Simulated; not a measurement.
**EuGa4: which magnetic order is lowest**

A self-consistent run ends on one state, which hangs on the start. Several orders of EuGa4 are therefore started and their energies compared.

Method: PBE with U = 6 eV on Eu f; plane-wave spin-polarised DFT, collinear, default PAW files, self-consistent single point.

**Measured values to reproduce.**

For EuGa4, BaAl4-type tetragonal (Ga self-flux grown single crystal, 4.5 K), “Magnetic structure of divalent europium compound EuGa4 studied by single crystal time-of-flight neutron diffraction” (2016, arxiv:1607.02239) gives, by single-crystal TOF neutron diffraction refinement: moment (ordered moment per Eu, within the basal plane) 6.4 ± 0.2 μB [measured at 4.5 K, not extrapolated to zero; Eu2+ form factor assumed, two-domain model …].

The database entry behind the starting cell differs from later determinations by our own check (about 0.5 % long), so it need not match the best structure at ambient conditions.

## 1. The starting structure

The structure is tetragonal, space group I4/mmm (No. 139). The conventional cell has a = 4.420 Å, b = 4.420 Å, c = 10.720 Å, α = 90.00°, β = 90.00°, γ = 90.00°. Nearest to Eu lie 16 Ga at 3.38 to 3.47 Å. Nearest to Ga lie 8 Ga at 2.61 to 3.13 Å and 4 Eu at 3.47 Å. Ga has 5 Ga at 2.57 to 2.61 Å and 4 Eu at 3.38 Å nearest. Farther neighbours are not listed.

As a file:

```cif
data_structure
_symmetry_space_group_name_H-M 'I4/mmm'
_symmetry_Int_Tables_number 139
_cell_length_a 4.4200
_cell_length_b 4.4200
_cell_length_c 10.7200
_cell_angle_alpha 90.000
_cell_angle_beta 90.000
_cell_angle_gamma 90.000
_cell_volume 209.43
loop_
_atom_site_label
_atom_site_type_symbol
_atom_site_symmetry_multiplicity
_atom_site_Wyckoff_symbol
_atom_site_fract_x
_atom_site_fract_y
_atom_site_fract_z
_atom_site_occupancy
Eu1 Eu 2 a 0.00000 0.00000 0.00000 1
Ga1 Ga 4 d 0.00000 0.50000 0.25000 1
Ga2 Ga 4 e 0.00000 0.00000 0.38000 1
```

## 2. Order 1, typed as ferro +

The density is converged from the given moments; the state reached depends on that start.

All moments start parallel, the simplest order.

The input, input.yaml:

```yaml
crystal:
  lattice:
    - [-2.21, 2.21, 5.36]
    - [2.21, -2.21, 5.36]
    - [2.21, 2.21, -5.36]
  atoms:
    - { symbol: Eu, position: [0.0, 0.0, 0.0], spin: 7.0 }
    - { symbol: Ga, position: [0.75, 0.25, 0.5] }
    - { symbol: Ga, position: [0.25, 0.75, 0.5] }
    - { symbol: Ga, position: [0.38, 0.38, 0.0] }
    - { symbol: Ga, position: [0.62, 0.62, 0.0] }
magnetization:
  spin_polarized: true
kpoints:
  mp_grid: { grid: [14, 14, 14] }
hamiltonian:
  xc: pbe
  hubbard: { sites: [{ species: Eu, l: f, u_eff: 6.0 }] }
scf:
  occupations: { method: fermi_dirac, width: 0.15 }
  lower_state_search: "off"
checkpoint:
  write: ground.run
  compress: false
  write_wavefunctions: false
  write_every: 100000
```

The run is started by

```
> dft run input.yaml --threads 4 --pin off --max-ram 8192MiB --backend cpu --events-out ev --progress --plain --runs-dir out
```

Numbers of over 12 decimals in the logs are rounded to 6 here.

What it wrote:

```text
Eu: projections on atomic orbitals take those of the free atom [Kr 4d10] 4f7 5s2 5p6 5d0 6s2, of charge +0.00 (hamiltonian.pseudopotentials.projection_atoms); the dataset's partial waves leave at most 1.0e-3 of an orbital's norm unspanned inside its sphere
Ga: projections on atomic orbitals take those of the free atom [Ar] 3d10 4s2 4p1, of charge +0.00 (hamiltonian.pseudopotentials.projection_atoms); the dataset's partial waves leave at most 1.1e-6 of an orbital's norm unspanned inside its sphere
band count auto-derived: 47, from the close of a first SCF at 46 (N_el = 69.0; filled up to band 35; 46 by the electrons, moments and atoms)
Engine: dft, aarch64-unknown-linux-gnu
Pseudopotentials: kind: paw
Pseudopotential: Eu, paw, valence charge 17, recommended cutoff 420 eV (normal), Eu.paw
Pseudopotential: Ga, paw, valence charge 13, recommended cutoff 420 eV (normal), Ga.paw
Functional definition: PBE
  parameter kappa = 0.804
  parameter beta = 0.066725
  exchange = pbe_x(kappa = kappa, mu = beta*pi^2/3)
  correlation = pbe_c(beta = beta)
Crystal: 5 atoms, lattice volume = 104.715 Å³
Basis set: ecut = 420 eV, 2081 PW (Γ)
Bands: 46, of which v1, the nominal top of the filled ones, is band 35 counted from 1 (34 counted from 0)
Symmetry: 16 space group operations
Space group: I4/mmm (ITA 139), of the structure as read, at distance tolerance 4.7e-5 Å
Magnetic group: BNS 139.531 (UNI 1191), of the structure as read, at distance tolerance 4.7e-5 Å
k-points: 244 of 2744
Non-local potential: Eu, projectors of the file, l = 0: 3, l = 1: 2, l = 2: 2, l = 3: 3
Non-local potential: Ga, projectors of the file, l = 0: 2, l = 1: 2, l = 2: 3, l = 3: 1
PAW form: soft (Blöchl's): semilocal exchange-correlation on the pseudo side does not see the compensation charge
PAW one-centre angular grid: Eu, 590 points (default); XC on 64 Gauss nodes
PAW one-centre angular grid: Ga, 590 points (default); XC on 64 Gauss nodes
Initial density: superposition of atomic densities (chi_scale 0.1, normalization cell)
Starting moments: Σ|m| = 7 μB on 1 of 5 sites
Initial wavefunctions: pseudopotential atomic-orbital guess
Functional: x = pbe(κ = 0.804, μ = 0.219515), c = pbe(β = 0.066725)
SCF iter   1: F=—  HF=-23898.676416 eV  |F-HF|=—  |Δ(HF+E_count)|=         —  Δρ=1.99e-1 (↑1.99e-1 ↓1.52e-1)  dr2=2.87e0  dr2_m=2.94e1  M=7.296 μB ∫|m|=7.524 μB  β_m=1.00  ethr=3.10e-3  ⟨swp⟩=5.9  Hψ=91131  notcnv=0
preconditioner: auto → Kerker (q_TF=auto, 2.545 Å⁻¹)  [metal: Δε(μ)=0.002 eV  Ē_g=14.838 eV  σ=0.150 eV  W_gap=0.00  n_scr=32 (ndim 8)  ℏωp=29.7 eV  f_vac=0.000  D(μ)=1.54/eV (n_scr^D=10)]
spin=Collinear: Kerker preconditioning applied to the charge; magnetization (m = ρ↑ − ρ↓) channel mixes plain (no charge-response kernel on spin).
SCF iter   2: F=—  HF=-23891.744709 eV  |F-HF|=—  |Δ(HF+E_count)|=    6.93e0  Δρ=3.65e-2 (↑3.65e-2 ↓1.75e-2)  dr2=7.94e-1  dr2_m=5.63e-1  M=7.095 μB ∫|m|=7.333 μB  β_m=1.00  ethr=3.10e-3  ⟨swp⟩=3.2  Hψ=59853  notcnv=0  defer=835
SCF iter   3: F=—  HF=-23894.328052 eV  |F-HF|=—  |Δ(HF+E_count)|=    2.58e0  Δρ=8.78e-3 (↑8.78e-3 ↓6.11e-3)  dr2=1.50e-1  dr2_m=7.77e-3  M=7.045 μB ∫|m|=7.248 μB  β_m=1.00  ethr=1.15e-3  ⟨swp⟩=3.6  Hψ=60257  notcnv=0  defer=1181
SCF iter   4: F=—  HF=-23897.209093 eV  |F-HF|=—  |Δ(HF+E_count)|=    2.88e0  Δρ=5.85e-3 (↑5.85e-3 ↓2.58e-3)  dr2=1.68e-2  dr2_m=1.32e-2  M=7.029 μB ∫|m|=7.214 μB  β_m=0.30  ethr=2.18e-4  ⟨swp⟩=2.8  Hψ=45761  notcnv=0  defer=1200
SCF iter   5: F=—  HF=-23899.121570 eV  |F-HF|=—  |Δ(HF+E_count)|=    1.91e0  Δρ=4.37e-3 (↑1.91e-3 ↓4.37e-3)  dr2=9.39e-3  dr2_m=8.30e-3  M=7.035 μB ∫|m|=7.215 μB  β_m=1.00  ethr=2.43e-5  ⟨swp⟩=2.7  Hψ=46339  notcnv=0  defer=1202
SCF iter   6: F=—  HF=-23899.847980 eV  |F-HF|=—  |Δ(HF+E_count)|=   7.26e-1  Δρ=1.85e-3 (↑1.69e-3 ↓1.85e-3)  dr2=2.39e-3  dr2_m=2.32e-3  M=7.031 μB ∫|m|=7.207 μB  β_m=1.00  ethr=1.36e-5  ⟨swp⟩=2.5  Hψ=48137  notcnv=0  defer=1201
SCF iter   7: F=—  HF=-23900.255161 eV  |F-HF|=—  |Δ(HF+E_count)|=   4.07e-1  Δρ=1.20e-3 (↑1.20e-3 ↓9.06e-4)  dr2=3.40e-4  dr2_m=9.73e-4  M=7.031 μB ∫|m|=7.208 μB  β_m=0.30  ethr=3.46e-6  ⟨swp⟩=2.5  Hψ=44704  notcnv=0  defer=1191
SCF iter   8: F=—  HF=-23900.398778 eV  |F-HF|=—  |Δ(HF+E_count)|=   1.44e-1  Δρ=1.09e-3 (↑6.64e-4 ↓1.09e-3)  dr2=4.30e-4  dr2_m=5.98e-4  M=7.033 μB ∫|m|=7.209 μB  β_m=1.00  ethr=4.93e-7  ⟨swp⟩=3.0  Hψ=44069  notcnv=0  defer=1187
SCF iter   9: F=—  HF=-23900.469767 eV  |F-HF|=—  |Δ(HF+E_count)|=   7.10e-2  Δρ=1.48e-3 (↑1.48e-3 ↓2.70e-4)  dr2=1.21e-3  dr2_m=7.07e-4  M=7.031 μB ∫|m|=7.208 μB  β_m=0.30  ethr=4.93e-7  ⟨swp⟩=2.5  Hψ=51233  notcnv=0  defer=1182
SCF iter  10: F=—  HF=-23900.501886 eV  |F-HF|=—  |Δ(HF+E_count)|=   3.21e-2  Δρ=6.22e-4 (↑6.22e-4 ↓3.47e-4)  dr2=6.54e-5  dr2_m=2.21e-4  M=7.033 μB ∫|m|=7.210 μB  β_m=1.00  ethr=4.93e-7  ⟨swp⟩=2.4  Hψ=38922  notcnv=0  defer=1181
SCF iter  11: F=—  HF=-23900.519655 eV  |F-HF|=—  |Δ(HF+E_count)|=   1.78e-2  Δρ=9.30e-5 (↑9.30e-5 ↓7.67e-5)  dr2=1.28e-6  dr2_m=6.40e-6  M=7.033 μB ∫|m|=7.211 μB  β_m=1.00  ethr=9.48e-8  ⟨swp⟩=3.0  Hψ=46155  notcnv=0  defer=1183
SCF iter  12: F=—  HF=-23900.527244 eV  |F-HF|=—  |Δ(HF+E_count)|=   7.59e-3  Δρ=9.08e-5 (↑4.78e-5 ↓9.08e-5)  dr2=4.19e-6  dr2_m=3.96e-6  M=7.034 μB ∫|m|=7.211 μB  β_m=0.30  ethr=1.86e-9  ⟨swp⟩=3.5  Hψ=57345  notcnv=0  defer=1183
Mixer restart at iter 12: flushing history
spin-set hold released at iteration 12 (settled: charge residual and site-moment steps within their bounds): the magnetisation degrees of freedom join the quasi-Newton model from the next iteration; the mixer history was flushed
SCF iter  13: F=—  HF=-23900.531002 eV  |F-HF|=—  |Δ(HF+E_count)|=   3.76e-3  Δρ=1.25e-4 (↑7.84e-5 ↓1.25e-4)  dr2=3.55e-6  dr2_m=9.54e-6  M=7.033 μB ∫|m|=7.210 μB  β_m=0.65  ethr=1.86e-9  ⟨swp⟩=3.0  Hψ=55169  notcnv=0  defer=1183
SCF iter  14: F=—  HF=-23900.534823 eV  |F-HF|=—  |Δ(HF+E_count)|=   3.82e-3  Δρ=1.48e-4 (↑1.48e-4 ↓7.66e-5)  dr2=4.19e-6  dr2_m=1.21e-5  M=7.033 μB ∫|m|=7.210 μB  β_m=0.80  ethr=1.86e-9  ⟨swp⟩=3.9  Hψ=59001  notcnv=0  defer=1183
SCF iter  15: F=—  HF=-23900.534826 eV  |F-HF|=—  |Δ(HF+E_count)|=   3.77e-6  Δρ=3.29e-5 (↑3.29e-5 ↓2.31e-5)  dr2=2.25e-6  dr2_m=1.28e-7  M=7.033 μB ∫|m|=7.210 μB  β_m=0.72  ethr=1.86e-9  ⟨swp⟩=2.5  Hψ=40420  notcnv=0  defer=1181
SCF iter  16: F=-23900.534825 eV  HF=-23900.534825 eV  |F-HF|=1.76e-8  |Δ(HF+E_count)|=   1.60e-6  Δρ=1.43e-5 (↑1.43e-5 ↓6.34e-6)  dr2=8.29e-8  dr2_m=9.88e-8  M=7.033 μB ∫|m|=7.210 μB  ethr=1.45e-10  ⟨swp⟩=8.5  Hψ=104989  notcnv=0
SCF 1, on 46 bands, converged in 16 iterations: F = -23900.534825 eV; the run's SCF on all bands comes behind
  greatest PAW one-centre occupation: 1.000 electrons in one spin orbital (limit 2), on the Eu atom at site 0 (counted from 0), in its partial waves of l = 0
The result of the SCF on 46 bands, without forces or a stress, told ahead of the SCF on all bands, whose result is the run's:
SCF converged after 16 iterations
Magnetization: 7.0332 μB (38.0166 up, 30.9834 down)
Absolute magnetization: 7.2059 μB (∫|ρ↑−ρ↓|, with the PAW one-centre terms)
Spin contamination: 0.0983 ħ² per cell (⟨S²⟩ above its minimum at these occupations)
Per-site moments (μB) at R_I (Å): [(6.949720, 1.394166), (-0.011921, 1.077740), (-0.011921, 1.077740), (-0.014111, 1.061280), (-0.014111, 1.061280)]
Free energy (F): -23900.534825 eV
Harris-Foulkes:  -23900.534825 eV  (|F-HF|=1.76e-8)
Internal energy: -23900.433025 eV  (E = F + TS)
E sigma→0 (E₀):  -23900.483925 eV
Entropy (-TS):   -0.101799 eV (-20.360 meV/atom)
Fermi energy:    10.868235 eV
--- Per-component energies (eV) ---
  E_band       = -113.185448
  E_kinetic    = 813.671347
  E_local      = -9212.072302  (includes V_loc(G=0)·N_el)
  E_nonlocal   = 2170.246458
  E_hartree    = 4214.249367
  E_xc         = -455.398330
  E_vxc        = -437.005027  (∫ρ·V_xc dr)
  E_hubbard    = 0.132755  (on-site DFT+U / exact-exchange correction)
  E_vhub       = -20.662312  (the Hubbard potential's part of the band-sum identity)
  E_paw        = -14337.363756  (= ΣΔE_a)
  E_vpaw       = -1855.869600  (= ΣTr[D̂ρ^β])
  E_aug_tail   = -0.000440  (compensation charges beyond the density's cutoff)
  E_ewald      = -7093.898124
  E_smearing   = -0.101799  (= −TS)
  E_closure    = -0.000000  (closes the sum)
  Σ components = -23900.534825   (vs F -23900.534825, Δ=0.00e0)
--- Band table (eV; the first three rows and the last of 488) ---
  k-point 0 ↑: bands = [... 31 lower, 8.4705, 8.5380, 8.5380, 8.5563, 8.5884, 8.9341, 10.4218, 11.6427, ... 7 higher]
  k-point 1 ↑: bands = [... 31 lower, 8.5065, 8.5360, 8.5389, 8.5733, 8.6155, 9.5506, 10.1186, 10.9971, ... 7 higher]
  k-point 2 ↑: bands = [... 31 lower, 8.5301, 8.5420, 8.5469, 8.5792, 8.6636, 9.6326, 10.0267, 10.7734, ... 7 higher]
  k-point 243 ↓: bands = [... 31 lower, 12.2537, 12.4421, 12.4421, 13.4469, 13.4865, 14.7828, 14.7828, 14.9899, ... 7 higher]
Bands: 47, of which v1, the nominal top of the filled ones, is band 35 counted from 1 (34 counted from 0)
Initial density: handed on by an earlier stage of this run
Starting moments: Σ|m| = 7 μB on 1 of 5 sites; this step starts from the density that it was given
iter 1 solved again at ethr=3.43e-9 eV; its pass at ethr=3.10e-3 eV (dr2=2.37e-6 eV) is discarded
SCF iter   1: F=—  HF=-23900.534824 eV  |F-HF|=—  |Δ(HF+E_count)|=         —  Δρ=1.43e-5 (↑1.43e-5 ↓6.31e-6)  dr2=8.34e-8  dr2_m=9.84e-8  M=7.033 μB ∫|m|=7.210 μB  β_m=0.30  ethr=3.43e-9  ⟨swp⟩=4.6  Hψ=175329  notcnv=0
preconditioner: auto → Kerker (q_TF=auto, 2.545 Å⁻¹)  [metal: Δε(μ)=0.003 eV  Ē_g=16.294 eV  σ=0.150 eV  W_gap=0.01  n_scr=32 (ndim 8)  ℏωp=29.7 eV  f_vac=0.000  D(μ)=1.35/eV (n_scr^D=2)]
spin=Collinear: Kerker preconditioning applied to the charge; magnetization (m = ρ↑ − ρ↓) channel mixes plain (no charge-response kernel on spin).
SCF iter   2: F=-23900.534825 eV  HF=-23900.534825 eV  |F-HF|=1.63e-8  |Δ(HF+E_count)|=   3.25e-7  Δρ=8.00e-6 (↑8.00e-6 ↓4.81e-6)  dr2=2.28e-8  dr2_m=3.78e-8  M=7.033 μB ∫|m|=7.210 μB  ethr=1.21e-10  ⟨swp⟩=7.0  Hψ=70450  notcnv=0
SCF 2 converged in 2 iterations: F = -23900.534825 eV  dr2 = 2.28e-8
SCF converged after 18 iterations (16 of them on 46 bands)
Magnetization: 7.0332 μB (38.0166 up, 30.9834 down)
Absolute magnetization: 7.2059 μB (∫|ρ↑−ρ↓|, with the PAW one-centre terms)
Spin contamination: 0.0983 ħ² per cell (⟨S²⟩ above its minimum at these occupations)
Per-site moments (μB) at R_I (Å): [(6.949737, 1.394166), (-0.011921, 1.077740), (-0.011921, 1.077740), (-0.014111, 1.061280), (-0.014111, 1.061280)]
Free energy (F): -23900.534825 eV
Harris-Foulkes:  -23900.534825 eV  (|F-HF|=1.63e-8)
Internal energy: -23900.433025 eV  (E = F + TS)
E sigma→0 (E₀):  -23900.483925 eV
Entropy (-TS):   -0.101799 eV (-20.360 meV/atom)
Fermi energy:    10.868232 eV
--- Per-component energies (eV) ---
  E_band       = -113.187142
  E_kinetic    = 813.671518
  E_local      = -9212.077363  (includes V_loc(G=0)·N_el)
  E_nonlocal   = 2170.248405
  E_hartree    = 4214.252898
  E_xc         = -455.398268
  E_vxc        = -437.004929  (∫ρ·V_xc dr)
  E_hubbard    = 0.132735  (on-site DFT+U / exact-exchange correction)
  E_vhub       = -20.662326  (the Hubbard potential's part of the band-sum identity)
  E_paw        = -14337.364387  (= ΣΔE_a)
  E_vpaw       = -1855.870348  (= ΣTr[D̂ρ^β])
  E_aug_tail   = -0.000440  (compensation charges beyond the density's cutoff)
  E_ewald      = -7093.898124
  E_smearing   = -0.101799  (= −TS)
  E_closure    = -0.000000  (closes the sum)
  Σ components = -23900.534825   (vs F -23900.534825, Δ=0.00e0)
--- Band table (eV; the first three rows and the last of 488) ---
  k-point 0 ↑: bands = [... 31 lower, 8.4703, 8.5378, 8.5378, 8.5560, 8.5882, 8.9339, 10.4218, 11.6427, ... 8 higher]
  k-point 1 ↑: bands = [... 31 lower, 8.5063, 8.5357, 8.5386, 8.5731, 8.6152, 9.5505, 10.1186, 10.9971, ... 8 higher]
  k-point 2 ↑: bands = [... 31 lower, 8.5299, 8.5417, 8.5467, 8.5790, 8.6634, 9.6325, 10.0267, 10.7734, ... 8 higher]
  k-point 243 ↓: bands = [... 31 lower, 12.2537, 12.4421, 12.4421, 13.4470, 13.4865, 14.7828, 14.7828, 14.9899, ... 8 higher]
Occupation matrices written to <dir>
```

Elapsed: 82 s, on 4 threads of Arm Neoverse V2, shared host; peak memory 2.1 GiB; 4.5 min of CPU time.

Reading the cycles: dr2 is the Hartree energy of the density residual (eV), the measure of convergence; HF is the Harris–Foulkes estimate of the energy, which meets the free energy F at convergence.

Site moment by atom:

```
atom  site moment (μB)
 Eu1              6.95
 Ga2             -0.01
 Ga3             -0.01
 Ga4             -0.01
 Ga5             -0.01
```

The run ends ferromagnetic, with moments up to 6.95 μB.

## 3. Start 2: antiferro q=(0,0,1/2) +−

Wavevectors q are in fractions of the reciprocal vectors of the first cell as typed.

Now an order with opposed moments, at the same cutoff and smearing.

This order needs a doubled cell of 10 atoms.

input.yaml, the sections that differ from step 2:

```yaml
crystal:
  lattice:
    - [-2.21, 2.21, 5.36]
    - [2.21, -2.21, 5.36]
    - [4.42, 4.42, -10.72]
  atoms:
    - { symbol: Eu, position: [0.0, 0.0, 0.0], spin: 7.0 }
    - { symbol: Eu, position: [0.0, 0.0, 0.5], spin: -7.0 }
    - { symbol: Ga, position: [0.75, 0.25, 0.25] }
    - { symbol: Ga, position: [0.75, 0.25, 0.75] }
    - { symbol: Ga, position: [0.25, 0.75, 0.25] }
    - { symbol: Ga, position: [0.25, 0.75, 0.75] }
    - { symbol: Ga, position: [0.38, 0.38, 0.0] }
    - { symbol: Ga, position: [0.38, 0.38, 0.5] }
    - { symbol: Ga, position: [0.62, 0.62, 0.0] }
    - { symbol: Ga, position: [0.62, 0.62, 0.5] }
kpoints:
  mp_grid: { grid: [14, 14, 7] }
# magnetization, hamiltonian, scf, checkpoint: as in step 2
```

What it wrote:

```text
[...]
Crystal: 10 atoms, lattice volume = 209.430 Å³
Basis set: ecut = 420 eV, 4107 PW (Γ)
Bands: 92, of which v1, the nominal top of the filled ones, is band 69 counted from 1 (68 counted from 0)
Symmetry: 8 space group operations
[...]
k-points: 228 of 1372
[...]
Starting moments: Σ|m| = 14 μB on 2 of 10 sites
Starting magnetic order: antiferromagnet; a translation exchanges its spin sublattices: spin-degenerate at every k-point
[...]
SCF iter   1: F=—  HF=-47797.447652 eV  |F-HF|=—  |Δ(HF+E_count)|=         —  Δρ=1.77e-1 (↑1.77e-1 ↓1.77e-1)  dr2=5.80e0  dr2_m=5.88e1  M=0.000 μB ∫|m|=15.000 μB  β_m=1.00  ethr=3.10e-3  ⟨swp⟩=5.7  Hψ=87400  notcnv=0  defer=14
[...]
SCF iter  17: F=-47801.069278 eV  HF=-47801.069278 eV  |F-HF|=1.21e-8  |Δ(HF+E_count)|=   1.49e-7  Δρ=3.31e-6 (↑3.31e-6 ↓3.31e-6)  dr2=1.34e-8  dr2_m=1.97e-8  M=0.000 μB ∫|m|=14.353 μB  ethr=6.21e-11  ⟨swp⟩=3.6  Hψ=42723  notcnv=0
SCF 1, on 92 bands, converged in 17 iterations: F = -47801.069278 eV; the run's SCF on all bands comes behind
[...]
SCF converged after 17 iterations
Magnetization: 0.0000 μB (69.0000 up, 69.0000 down)
Absolute magnetization: 14.3575 μB (∫|ρ↑−ρ↓|, with the PAW one-centre terms)
[...]
Per-site moments (μB) at R_I (Å): [(6.954916, 1.394166), (-6.954916, 1.394166), (-1.5635191004544304e-16, 1.077740), (-7.748881567428341e-17, 1.077740), (9.29520714189238e-17, 1.077740), (-2.749000608498365e-16, 1.077740), (0.0012913, 1.061280), (-0.0012913, 1.061280), (0.0012913, 1.061280), (-0.0012913, 1.061280)]
Free energy (F): -47801.069278 eV
[...]
Internal energy: -47800.865730 eV  (E = F + TS)
E sigma→0 (E₀):  -47800.967504 eV
Entropy (-TS):   -0.203547 eV (-20.355 meV/atom)
Fermi energy:    10.868563 eV
[...]
--- Band table (eV; the first three rows and the last of 456) ---
  k-point 0 ↑: bands = [... 65 lower, 8.6371, 8.7889, 8.8695, 10.5987, 11.6011, 11.6082, 11.9597, 12.1881, ... 19 higher]
  k-point 1 ↑: bands = [... 65 lower, 8.6563, 8.8111, 9.4823, 10.2498, 10.9879, 12.0742, 12.1581, 12.3598, ... 19 higher]
  k-point 2 ↑: bands = [... 65 lower, 8.7042, 8.7492, 9.7393, 10.0299, 10.7526, 11.8748, 12.6236, 12.8877, ... 19 higher]
  k-point 227 ↓: bands = [... 65 lower, 9.6327, 9.6917, 10.2759, 10.3035, 11.7087, 11.8404, 12.0275, 12.2751, ... 19 higher]
Bands: 94, of which v1, the nominal top of the filled ones, is band 69 counted from 1 (68 counted from 0)
[...]
SCF iter   2: F=-47801.069278 eV  HF=-47801.069278 eV  |F-HF|=7.60e-9  |Δ(HF+E_count)|=   1.88e-8  Δρ=2.21e-6 (↑2.21e-6 ↓2.21e-6)  dr2=6.77e-9  dr2_m=8.88e-9  M=0.000 μB ∫|m|=14.353 μB  ethr=9.67e-12  ⟨swp⟩=9.5  Hψ=81172  notcnv=0
SCF 2 converged in 2 iterations: F = -47801.069278 eV  dr2 = 6.77e-9
SCF converged after 19 iterations (17 of them on 92 bands)
Magnetization: 0.0000 μB (69.0000 up, 69.0000 down)
Absolute magnetization: 14.3575 μB (∫|ρ↑−ρ↓|, with the PAW one-centre terms)
[...]
Per-site moments (μB) at R_I (Å): [(6.954920, 1.394166), (-6.954920, 1.394166), (-5.2262953483068645e-17, 1.077740), (-1.6745658787776812e-16, 1.077740), (7.324467396041418e-18, 1.077740), (-1.8011715832110518e-16, 1.077740), (0.0012913, 1.061280), (-0.0012913, 1.061280), (0.0012913, 1.061280), (-0.0012913, 1.061280)]
Free energy (F): -47801.069278 eV
[...]
Internal energy: -47800.865731 eV  (E = F + TS)
E sigma→0 (E₀):  -47800.967504 eV
Entropy (-TS):   -0.203547 eV (-20.355 meV/atom)
Fermi energy:    10.868562 eV
[...]
--- Band table (eV; the first three rows and the last of 456) ---
  k-point 0 ↑: bands = [... 65 lower, 8.6371, 8.7888, 8.8695, 10.5987, 11.6011, 11.6082, 11.9597, 12.1881, ... 21 higher]
  k-point 1 ↑: bands = [... 65 lower, 8.6563, 8.8111, 9.4823, 10.2498, 10.9879, 12.0742, 12.1581, 12.3598, ... 21 higher]
  k-point 2 ↑: bands = [... 65 lower, 8.7042, 8.7492, 9.7393, 10.0299, 10.7526, 11.8748, 12.6236, 12.8877, ... 21 higher]
  k-point 227 ↓: bands = [... 65 lower, 9.6327, 9.6917, 10.2759, 10.3035, 11.7087, 11.8404, 12.0275, 12.2751, ... 21 higher]
Occupation matrices written to <dir>
```

The job ended after 3 min (4 threads; peak memory 6.1 GiB; 12 min of CPU time).

Site moment by atom:

```
atom  site moment (μB)
 Eu1              6.95
 Eu2             -6.95
 Ga3              0.00
 Ga4              0.00
 Ga5              0.00
 Ga6              0.00
 Ga7              0.00
 Ga8              0.00
 Ga9              0.00
Ga10              0.00
```

The run ends antiferromagnetic, with moments up to 6.95 μB.

[end of part 1 of 2]

[Logs and program files are shortened in this print: banners, set-up blocks, solver, clock and traceback lines can be left out without a mark of their own.]

[Logs are printed without paths, hosts, clocks, repeated set-up lines and the standing remarks that a program may print on its own settings, such as how far it seeks lower states.]

[Hosts, paths, dates, database ids (printed as entryN), source tags and the programs' standing remarks are cut or masked in the printed files.]

[Where a cell is said to come from a database of computed structures, the database is the Materials Project.]
